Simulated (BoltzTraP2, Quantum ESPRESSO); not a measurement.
# Band extrema and thermoelectric coefficients of HfS2, part 5 of 5

Aim: where do the bands of HfS2 have their extrema, how heavy are electrons and holes, and what Seebeck coefficient follows?

Quantum ESPRESSO 7.5; DFT PBE, scalar-relativistic, plane waves, PseudoDojo norm-conserving pseudopotentials.

So far. Step 7 (Curvature at the band edges): The refined gap is 1.206 eV, 26 meV under the value on the ground-state mesh, which misses an extremum. Spin–orbit coupling is left out, and with these heavy atoms it can move the edges and change the masses. Step 8 (Transport from the interpolated bands): The thermal density-of-states mass of electrons, 2.3 mₑ, agrees with 2.1 mₑ from the curvature and the valley count.

**9. BoltzTraP2**

BoltzTraP2 reads the same dense bands, as an independent check.

This step: DFT PBE, scalar-relativistic, plane waves, PseudoDojo norm-conserving pseudopotentials; rigid bands, constant relaxation time (BoltzTraP2 26.3.1).

Launch:

```
$ btp2 -vv -n 8 interpolate -m 5 -e -0.1 -E 0.1 x.save
$ btp2 -vv -n 8 integrate interpolation.bt2 250:800:250
```

Numbers of over 12 decimals in the logs are rounded to 6 here.

The program printed:

```text
[... loader messages cut ...]
INFO    │ successfully loaded a Quantum ESPRESSO calculation
INFO    │ Fermi energy: 0.246776
INFO    │ Number of independent second-order linear response tensors: 2
INFO    │ Nvalence (before BANDANA) = 24
INFO    │ BANDANA output
INFO    │ 7 0.111440 0.146828 True
INFO    │ 8 0.115130 0.160919 True
INFO    │ 9 0.155345 0.244547 True
INFO    │ 10 0.169532 0.245389 True
INFO    │ 11 0.179120 0.246776 True
INFO    │ 12 0.291144 0.350163 True
INFO    │ 13 0.321015 0.397171 True
INFO    │ Nvalence (after BANDANA chops off low and high lying bands) = 10.0
INFO    │ there are 330 irreducible k points in the input
INFO    │ 1650 irreducible k points have been requested
INFO    │ 12 unique rotations
INFO    │ 19800 total k points in the sphere
INFO    │ 1762 irreducible k points have been generated
INFO    │ the interpolation took 0.515 s
INFO    │ about to save the results to <dir>
INFO    │ saving the results took 0.107 s
INFO    │ successfully loaded a BT2 calculation
INFO    │ Fermi energy: 0.246776
INFO    │ sucessfully loaded interpolation.bt2
INFO    │ rebuilding the bands took 0.353 s
INFO    │ computing the DOS took 0.273 s
INFO    │ smoothing the DOS took 0.00102 s
INFO    │ Temperatures: [250. 500. 750.]
INFO    │ Fermi level from DFT: 0.246776
INFO    │ Refined Fermi level: 0.269039
INFO    │ Intrinsic chemical potential for each T: [0.26903872 0.26903872 0.26903872]
INFO    │ Chemical potentials: [0.13314279 0.13353841 0.13393403 0.13432965 0.13472527 0.13512089
INFO    │  ...
INFO    │ computing the FD moments took 0.347 s
INFO    │ trace output file: interpolation.trace
INFO    │ conductivity/seebeck output file: interpolation.condtens
INFO    │ Hall coefficient output file: interpolation.halltens
INFO    │ JSON output file: interpolation.btj
```

Elapsed: 7.3 s, on 8 threads of Arm Neoverse N1, shared host; peak memory 0.27 GiB.

Resolved: 1.6 or more steps of the interpolation mesh to the thermal or Fermi wavevector, and some 400 points in the thermal shell; interpolated between the rows of .condtens and .halltens to the stated doping; y agrees with x. Transport, by row:

```tsv
T (K)	doping (cm^-3, + holes)	mu - E_VBM (eV)	S x (uV/K)	S z (uV/K)	sigma/tau x (1/(Ω m s))	sigma/tau z (1/(Ω m s))	kappa_e/tau x (W/(m K s))	kappa_e/tau z (W/(m K s))	R_H xyz, B along z (cm³/C)	resolved by the mesh
250	-1.00e21	1.341	-71.1	-29.6	5.78e19	5.59e18	3.39e14	2.76e13	-0.0024	no
250	-3.00e20	1.268	-136.4	-94	1.72e19	2.66e18	1.00e14	1.20e13	-0.00859	no
250	-1.00e20	1.226	-194.6	-169.4	5.92e18	1.04e18	3.38e13	4.28e12	-0.0253	no
250	-3.00e19	1.192	-290.7	-265	1.80e18	3.33e17	9.15e12	1.30e12	-0.0832	no
250	-1.00e19	1.167	-385.5	-357.3	5.96e17	1.13e17	2.90e12	4.34e11	-0.253	no
250	-1.00e18	1.116	-584.4	-554.7	5.91e16	1.14e16	2.82e11	4.33e10	-2.56	no
250	1.00e18	0.1092	623.8	600.2	1.65e16	6.35e16	9.28e10	2.22e11	5.48	no
250	1.00e19	0.0589	426.3	401.6	1.65e17	6.36e17	9.38e11	2.24e12	0.56	no
250	3.00e19	0.0336	333.6	306.7	4.98e17	1.91e18	2.86e12	6.84e12	0.196	no
250	1.00e20	0.0022	237.2	203.7	1.68e18	6.32e18	1.00e13	2.39e13	0.0688	no
250	3.00e20	-0.0375	162.9	114.4	5.45e18	1.83e19	3.30e13	7.30e13	0.0323	no
250	1.00e21	-0.1183	80.6	42.9	2.64e19	4.34e19	1.46e14	2.60e14	0.0125	no
500	-1.00e21	1.328	-128.2	-67	5.74e19	4.69e18	5.66e14	3.71e13	-0.0024	no
500	-3.00e20	1.24	-212.5	-153	1.74e19	2.02e18	1.72e14	1.33e13	-0.00815	yes
500	-1.00e20	1.181	-297.9	-241.2	5.83e18	7.56e17	5.81e13	4.68e12	-0.0247	yes
500	-3.00e19	1.125	-398	-342.4	1.75e18	2.37e17	1.74e13	1.43e12	-0.0824	yes
500	-1.00e19	1.076	-491.6	-436.4	5.84e17	8.00e16	5.81e12	4.80e11	-0.247	yes
500	-1.00e18	0.9763	-689.5	-634.4	5.84e16	8.05e15	5.79e11	4.81e10	-2.48	yes
500	1.00e18	0.2504	723.2	658.6	2.09e16	5.52e16	2.16e11	3.47e11	11	yes
500	1.00e19	0.1507	525.1	460.2	2.10e17	5.51e17	2.17e12	3.48e12	1.1	yes
500	3.00e19	0.1021	430.8	365.6	6.34e17	1.64e18	6.55e12	1.05e13	0.371	yes
500	1.00e20	0.0459	328.5	262.1	2.16e18	5.39e18	2.22e13	3.55e13	0.114	yes
500	3.00e20	-0.0139	236.6	169	6.91e18	1.53e19	6.96e13	1.10e14	0.0396	yes
500	1.00e21	-0.1092	137	79.8	2.77e19	4.12e19	2.75e14	3.69e14	0.0121	yes
750	-1.00e21	1.308	-163.8	-97.8	5.62e19	3.95e18	7.45e14	4.00e13	-0.00243	yes
750	-3.00e20	1.2	-258.5	-191.5	1.71e19	1.56e18	2.24e14	1.32e13	-0.00812	yes
750	-1.00e20	1.119	-349.6	-283.1	5.72e18	5.66e17	7.51e13	4.55e12	-0.0244	yes
750	-3.00e19	1.038	-451.9	-385.6	1.72e18	1.75e17	2.26e13	1.39e12	-0.0816	yes
750	-1.00e19	0.9661	-546.1	-479.8	5.73e17	5.90e16	7.54e12	4.82e11	-0.245	yes
750	-1.00e18	0.817	-742.6	-651.9	5.75e16	6.01e15	8.81e11	2.68e11	-2.44	yes
750	1.00e18	0.4069	757.3	695.2	2.47e16	4.71e16	6.41e11	4.59e11	11.8	yes
750	1.00e19	0.2578	567.2	497.4	2.46e17	4.69e17	3.37e12	4.31e12	1.19	yes
750	3.00e19	0.1857	472.7	402.9	7.42e17	1.40e18	1.01e13	1.29e13	0.397	yes
750	1.00e20	0.1042	369	299.5	2.51e18	4.60e18	3.40e13	4.34e13	0.12	yes
750	3.00e20	0.0225	274.4	206.4	7.81e18	1.32e19	1.05e14	1.32e14	0.04	yes
750	1.00e21	-0.0925	170.6	111.2	2.89e19	3.72e19	3.93e14	4.41e14	0.0119	yes
```

**10. Outcome**

* gap: 1.206 eV, indirect
* valence-band maximum: k = (0, 0.12, 0.01)
* conduction-band minimum: L
* electron masses (mₑ): 0.261, 1.3, 3.18
* electron valleys: 3
* hole valleys: 6
* hole masses along [100], from the top branch down (mₑ): 
* hole masses along [001], from the top branch down (mₑ): 0.396
* Seebeck coefficient at 300 K, n-type 1e19 cm⁻³ (x, y, z): -414, -414, -381 µV/K
* Seebeck coefficient at 300 K, p-type 1e19 cm⁻³ (x, y, z): 453, 453, 415 µV/K

What this shows: HfS2 has an indirect gap of 1.21 eV at this level, from k = (0, 0.12, 0.01) to L, with conductivity masses of 0.61 mₑ (from the curvature) for electrons and 0.86 mₑ (thermal average) for holes. The conduction valley is strongly anisotropic: its heaviest mass is 12 times its lightest. At 1e20 cm⁻³ and 300 K the power factor over τ is larger for electrons, by a factor of 1.2; equal relaxation times are assumed, which favours heavy bands. At low doping and high temperature, carriers excited across this gap cut the Seebeck coefficient and raise the Lorenz number. Between 1e17 and 1e18 cm⁻³ the Seebeck coefficient of holes falls by 198 µV/K, the (k/e) ln 10 = 198 µV/K a decade of a non-degenerate gas. Semilocal functionals usually give gaps that are too small, and light masses that are too light along with them. Spin–orbit coupling is left out, which can shift and split bands of the heavier elements.

Calculation against experiment:

| quantity | measured | PBE PseudoDojo norm-conserving, Quantum ESPRESSO |
| --- | --- | --- |
| band gap (least gap) (eV) | 1.96 | 1.21 (-0.75 eV) |

Measured values from arxiv:2210.12074 (2022).

**Verdict.** The band gap is off by -0.75 eV. Local and semilocal functionals usually give gaps below the measured ones. Spin-orbit coupling, left out here, can change the gap with such heavy elements. Zero-point and thermal motion shift the measured gap.

[Launcher and loader lines and one remark on files are left out of these logs.]

[Logs are printed without paths, hosts, clocks, repeated set-up lines and the standing remarks that a program may print on its own settings, such as how far it seeks lower states.]

[Hosts, paths, dates, database ids (printed as entryN), source tags and the programs' standing remarks are cut or masked in the printed files.]
